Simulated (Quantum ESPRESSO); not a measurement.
# Collinear magnetic orders of CrTe2 with Quantum ESPRESSO

Wanted: the moments of CrTe2 and the energy of each order that was tried.

Calculated with Quantum ESPRESSO 7.5; PBEsol with U = 3.5 eV on Cr d (ortho-atomic projectors); plane waves with GBRV 1.5 PBEsol potentials, no spin-orbit coupling.

Most raw output is cut from this account.

## Step 1: Starting point

Symmetry: P-3m1, No. 164, trigonal system. Conventional cell: a = 3.863 Å, b = 3.863 Å, c = 6.200 Å, α = 90.00°, β = 90.00°, γ = 120.00°. Nearest to Cr lie 6 Te at 2.71 Å. Nearest to Te lie 3 Cr at 2.71 Å. Farther neighbours and most contacts between anions are not listed.

As a file:

```cif
data_structure
_symmetry_space_group_name_H-M 'P-3m1'
_symmetry_Int_Tables_number 164
_cell_length_a 3.8633
_cell_length_b 3.8633
_cell_length_c 6.1996
_cell_angle_alpha 90.000
_cell_angle_beta 90.000
_cell_angle_gamma 120.000
_cell_volume 80.13
loop_
_atom_site_label
_atom_site_type_symbol
_atom_site_symmetry_multiplicity
_atom_site_Wyckoff_symbol
_atom_site_fract_x
_atom_site_fract_y
_atom_site_fract_z
_atom_site_occupancy
Cr1 Cr 1 b 0.00000 0.00000 0.50000 1
Te1 Te 2 d 0.33333 0.66667 0.25212 1
```

The cell comes from Materials Project 2023-11-01, a database of computed structures, and need not be the stable phase.

## Step 2: Run 1, typed as ferro +

The signs are those of the starting moments on the seeded atoms, the atoms that are given a moment.

pw.in

```
&CONTROL
  calculation = 'scf'
  prefix = 'pwscf'
  outdir = './tmp'
  pseudo_dir = './pseudo'
  disk_io = 'nowf'
/
&SYSTEM
  ibrav = 0
  celldm(1) = 8
  nat = 3
  ntyp = 2
  ecutwfc = 40
  ecutrho = 280
  nbnd = 22
  occupations = 'smearing'
  smearing = 'fd'
  degauss = 0.00734986
  nspin = 2
  starting_magnetization(1) = 0.2143
  starting_magnetization(2) = 0
/
&ELECTRONS
  conv_thr = 6d-09
  electron_maxstep = 150
  mixing_beta = 0.3
/
ATOMIC_SPECIES
Cr     51.9961 cr_pbesol_v1.5.uspp.F.UPF
Te    127.6000 te_pbesol_v1.uspp.F.UPF
CELL_PARAMETERS alat
   0.9125628217029    0.0000000000000    0.0000000000000
  -0.4562814108632    0.7903025861580    0.0000000000000
   0.0000000000000    0.0000000000000    1.4644322082627
ATOMIC_POSITIONS crystal
Cr      0.0000000000    0.0000000000    0.5000000000
Te      0.3333333300    0.6666666700    0.2521245300
Te      0.6666666700    0.3333333300    0.7478754700
K_POINTS automatic
10 10 6 0 0 0
HUBBARD {ortho-atomic}
U Cr-3d 3.5000
```

Command:

```console
> OMP_NUM_THREADS=1 mpirun -n 4 pw.x -nk 4 -in pw.in > pw.out
```

Wall time 32 s (4 MPI ranks of Arm Neoverse V2, shared host); peak memory 0.55 GiB.

Spin moment in the atom's sphere by atom:

```
atom  spin moment in the atom's sphere (μB)
 Cr1                                   3.35
 Te2                                  -0.23
 Te3                                  -0.23
```

Numbers from this step:

| Item | Value |
| --- | --- |
| smearing term TS | 0.04572 eV |
| magnetization | 2.852 μB |
| absolute magnetization | 4.41 μB |
| final state | ferromagnetic |

## Step 3: Run 2, typed as antiferro q=(0,1/2,0) +−

This order needs a doubled cell of 6 atoms. The wavevector q is in fractions of the reciprocal vectors of the crystal's primitive cell, as the cells of these inputs are built from it; moments change sign between cells as cos(2π q·R).

pw.in

```
&CONTROL
  calculation = 'scf'
  prefix = 'pwscf'
  outdir = './tmp'
  pseudo_dir = './pseudo'
  disk_io = 'nowf'
/
&SYSTEM
  ibrav = 0
  celldm(1) = 8
  nat = 6
  ntyp = 3
  ecutwfc = 40
  ecutrho = 280
  nbnd = 36
  occupations = 'smearing'
  smearing = 'fd'
  degauss = 0.00734986
  nspin = 2
  starting_magnetization(1) = 0.2143
  starting_magnetization(2) = -0.2143
  starting_magnetization(3) = 0
/
&ELECTRONS
  conv_thr = 1.2d-08
  electron_maxstep = 150
  mixing_beta = 0.3
/
ATOMIC_SPECIES
Cr1    51.9961 cr_pbesol_v1.5.uspp.F.UPF
Cr2    51.9961 cr_pbesol_v1.5.uspp.F.UPF
Te    127.6000 te_pbesol_v1.uspp.F.UPF
CELL_PARAMETERS alat
   0.9125628217029    0.0000000000000    0.0000000000000
  -0.9125628217265    1.5806051723159    0.0000000000000
   0.0000000000000    0.0000000000000    1.4644322082627
ATOMIC_POSITIONS crystal
Cr1     0.0000000000    0.0000000000    0.5000000000
Cr2     0.0000000000    0.5000000000    0.5000000000
Te      0.3333333300    0.3333333350    0.2521245300
Te      0.3333333300    0.8333333350    0.2521245300
Te      0.6666666700    0.1666666650    0.7478754700
Te      0.6666666700    0.6666666650    0.7478754700
K_POINTS automatic
10 5 6 0 0 0
HUBBARD {ortho-atomic}
U Cr1-3d 3.5000
U Cr2-3d 3.5000
```

Wall time 3.5 min (4 MPI ranks); peak memory 1.4 GiB; 14 min of CPU time.

Spin moment in the atom's sphere by atom:

```
atom  spin moment in the atom's sphere (μB)
 Cr1                                   3.34
 Cr2                                  -3.34
 Te3                                   0.06
 Te4                                  -0.06
 Te5                                  -0.06
 Te6                                   0.06
```

This step gave:

- smearing term TS: 0.1004 eV
- magnetization: 0 μB
- absolute magnetization: 8.122 μB
- final state: antiferromagnetic

## Step 4: Run 3, typed as antiferro q=(0,0,1/2) +−

The cell is doubled to 6 atoms to hold this order.

pw.in

```
&CONTROL
  calculation = 'scf'
  prefix = 'pwscf'
  outdir = './tmp'
  pseudo_dir = './pseudo'
  disk_io = 'nowf'
/
&SYSTEM
  ibrav = 0
  celldm(1) = 8
  nat = 6
  ntyp = 3
  ecutwfc = 40
  ecutrho = 280
  nbnd = 36
  occupations = 'smearing'
  smearing = 'fd'
  degauss = 0.00734986
  nspin = 2
  starting_magnetization(1) = 0.2143
  starting_magnetization(2) = -0.2143
  starting_magnetization(3) = 0
/
&ELECTRONS
  conv_thr = 1.2d-08
  electron_maxstep = 150
  mixing_beta = 0.3
/
ATOMIC_SPECIES
Cr1    51.9961 cr_pbesol_v1.5.uspp.F.UPF
Cr2    51.9961 cr_pbesol_v1.5.uspp.F.UPF
Te    127.6000 te_pbesol_v1.uspp.F.UPF
CELL_PARAMETERS alat
   0.9125628217029    0.0000000000000    0.0000000000000
  -0.4562814108632    0.7903025861580    0.0000000000000
   0.0000000000000    0.0000000000000    2.9288644165255
ATOMIC_POSITIONS crystal
Cr1     0.0000000000    0.0000000000    0.2500000000
Cr2     0.0000000000    0.0000000000    0.7500000000
Te      0.3333333300    0.6666666700    0.1260622650
Te      0.3333333300    0.6666666700    0.6260622650
Te      0.6666666700    0.3333333300    0.3739377350
Te      0.6666666700    0.3333333300    0.8739377350
K_POINTS automatic
10 10 3 0 0 0
HUBBARD {ortho-atomic}
U Cr1-3d 3.5000
U Cr2-3d 3.5000
```

Wall time 1.7 min (4 MPI ranks); peak memory 0.88 GiB.

Spin moment in the atom's sphere by atom:

```
atom  spin moment in the atom's sphere (μB)
 Cr1                                   3.41
 Cr2                                  -3.41
 Te3                                  -0.22
 Te4                                   0.22
 Te5                                  -0.22
 Te6                                   0.22
```

Numbers from this step:

```yaml
smearing_term_ts: 0.09448 eV
magnetization: 0 μB
absolute_magnetization: 8.897 μB
final_state: antiferromagnetic
```

## Step 5: Run 4, typed as ferro +

pw.in

```
&CONTROL
  calculation = 'scf'
  prefix = 'pwscf'
  outdir = './tmp'
  pseudo_dir = './pseudo'
  disk_io = 'nowf'
/
&SYSTEM
  ibrav = 0
  celldm(1) = 8
  nat = 3
  ntyp = 2
  ecutwfc = 40
  ecutrho = 280
  nbnd = 22
  occupations = 'smearing'
  smearing = 'fd'
  degauss = 0.00734986
  nspin = 2
  starting_magnetization(1) = 0.2143
  starting_magnetization(2) = 0
/
&ELECTRONS
  conv_thr = 6d-09
  electron_maxstep = 150
  mixing_beta = 0.3
/
ATOMIC_SPECIES
Cr     51.9961 cr_pbesol_v1.5.uspp.F.UPF
Te    127.6000 te_pbesol_v1.uspp.F.UPF
CELL_PARAMETERS alat
   0.9125628217029    0.0000000000000    0.0000000000000
  -0.4562814108632    0.7903025861580    0.0000000000000
   0.0000000000000    0.0000000000000    1.4644322082627
ATOMIC_POSITIONS crystal
Cr      0.0000000000    0.0000000000    0.5000000000
Te      0.3333333300    0.6666666700    0.2521245300
Te      0.6666666700    0.3333333300    0.7478754700
K_POINTS automatic
10 10 6 0 0 0
HUBBARD {ortho-atomic}
U Cr-3d 3.5000
```

Run time: 32 s. Hardware: 4 MPI ranks; peak memory 0.55 GiB; 2.2 min of CPU time.

Numbers from this step:

| Quantity | Value |
| --- | --- |
| smearing term TS | 0.04572 eV |
| magnetization | 2.852 μB |
| absolute magnetization | 4.41 μB |
| final state | ferromagnetic |
| largest moment | 3.354 μB |

## Step 6: Energies of the orders

An order is kept where moments of 0.15 μB or more survive with the typed signs; meshes match where a doubled cell samples the same k points as the first cell.

Orders:

```
                   start        final state  typed order kept  energy over the lowest (meV a seeded atom)  largest site moment (μB)  net moment (μB a cell of the first run)  mesh matched  CPU time (s)
                 ferro +      ferromagnetic               yes                                       28.06                     3.354                                    2.852           yes         127.3
antiferro q=(0,1/2,0) +-  antiferromagnetic               yes                                         104                     3.336                                        0           yes         821.7
antiferro q=(0,0,1/2) +-  antiferromagnetic               yes                                           0                     3.406                                        0           yes         390.8
                 ferro +      ferromagnetic               yes                                       28.06                     3.354                                    2.852           yes           129
```

## Step 7: Occupations of the corrected shells in the lowest state

Occupations of the Hubbard shells:

```
block  type  shell  spin  electrons             occupation numbers
    1   Cr1     3d    up      4.141  0.633 0.633 0.958 0.958 0.959
    1   Cr1     3d  down      0.437  0.031 0.033 0.033 0.170 0.170
    2   Cr2     3d    up      0.437  0.031 0.033 0.033 0.170 0.170
    2   Cr2     3d  down      4.141  0.633 0.633 0.958 0.958 0.959
```

## Step 8: Summary of results

| Item | Value |
| --- | --- |
| lowest state found | antiferromagnetic (from antiferro q=(0,0,1/2) +-) |
| largest site moment | 3.41 μB |
| next state with moments | ferromagnetic, 28.1 meV a seeded atom higher |

What this shows: Only these 4 starts were compared; other wavevectors, canted and longer-period orders were not. Energies are free energies at an electronic temperature of 1160 K, which lowers moments and differences where the moments are itinerant. Degenerate orbitals of a corrected shell are partly filled. Whether a state of lower symmetry lies under this one was not tested; under a U it often does.

[Logs and program files are shortened in this print: banners, set-up blocks, solver, clock and traceback lines can be left out without a mark of their own.]

[Logs are printed without paths, hosts, clocks, repeated set-up lines and the standing remarks that a program may print on its own settings, such as how far it seeks lower states.]

[Hosts, paths, dates, database ids (printed as entryN), source tags and the programs' standing remarks are cut or masked in the printed files.]

[Where a cell is said to come from a database of computed structures, the database is the Materials Project.]
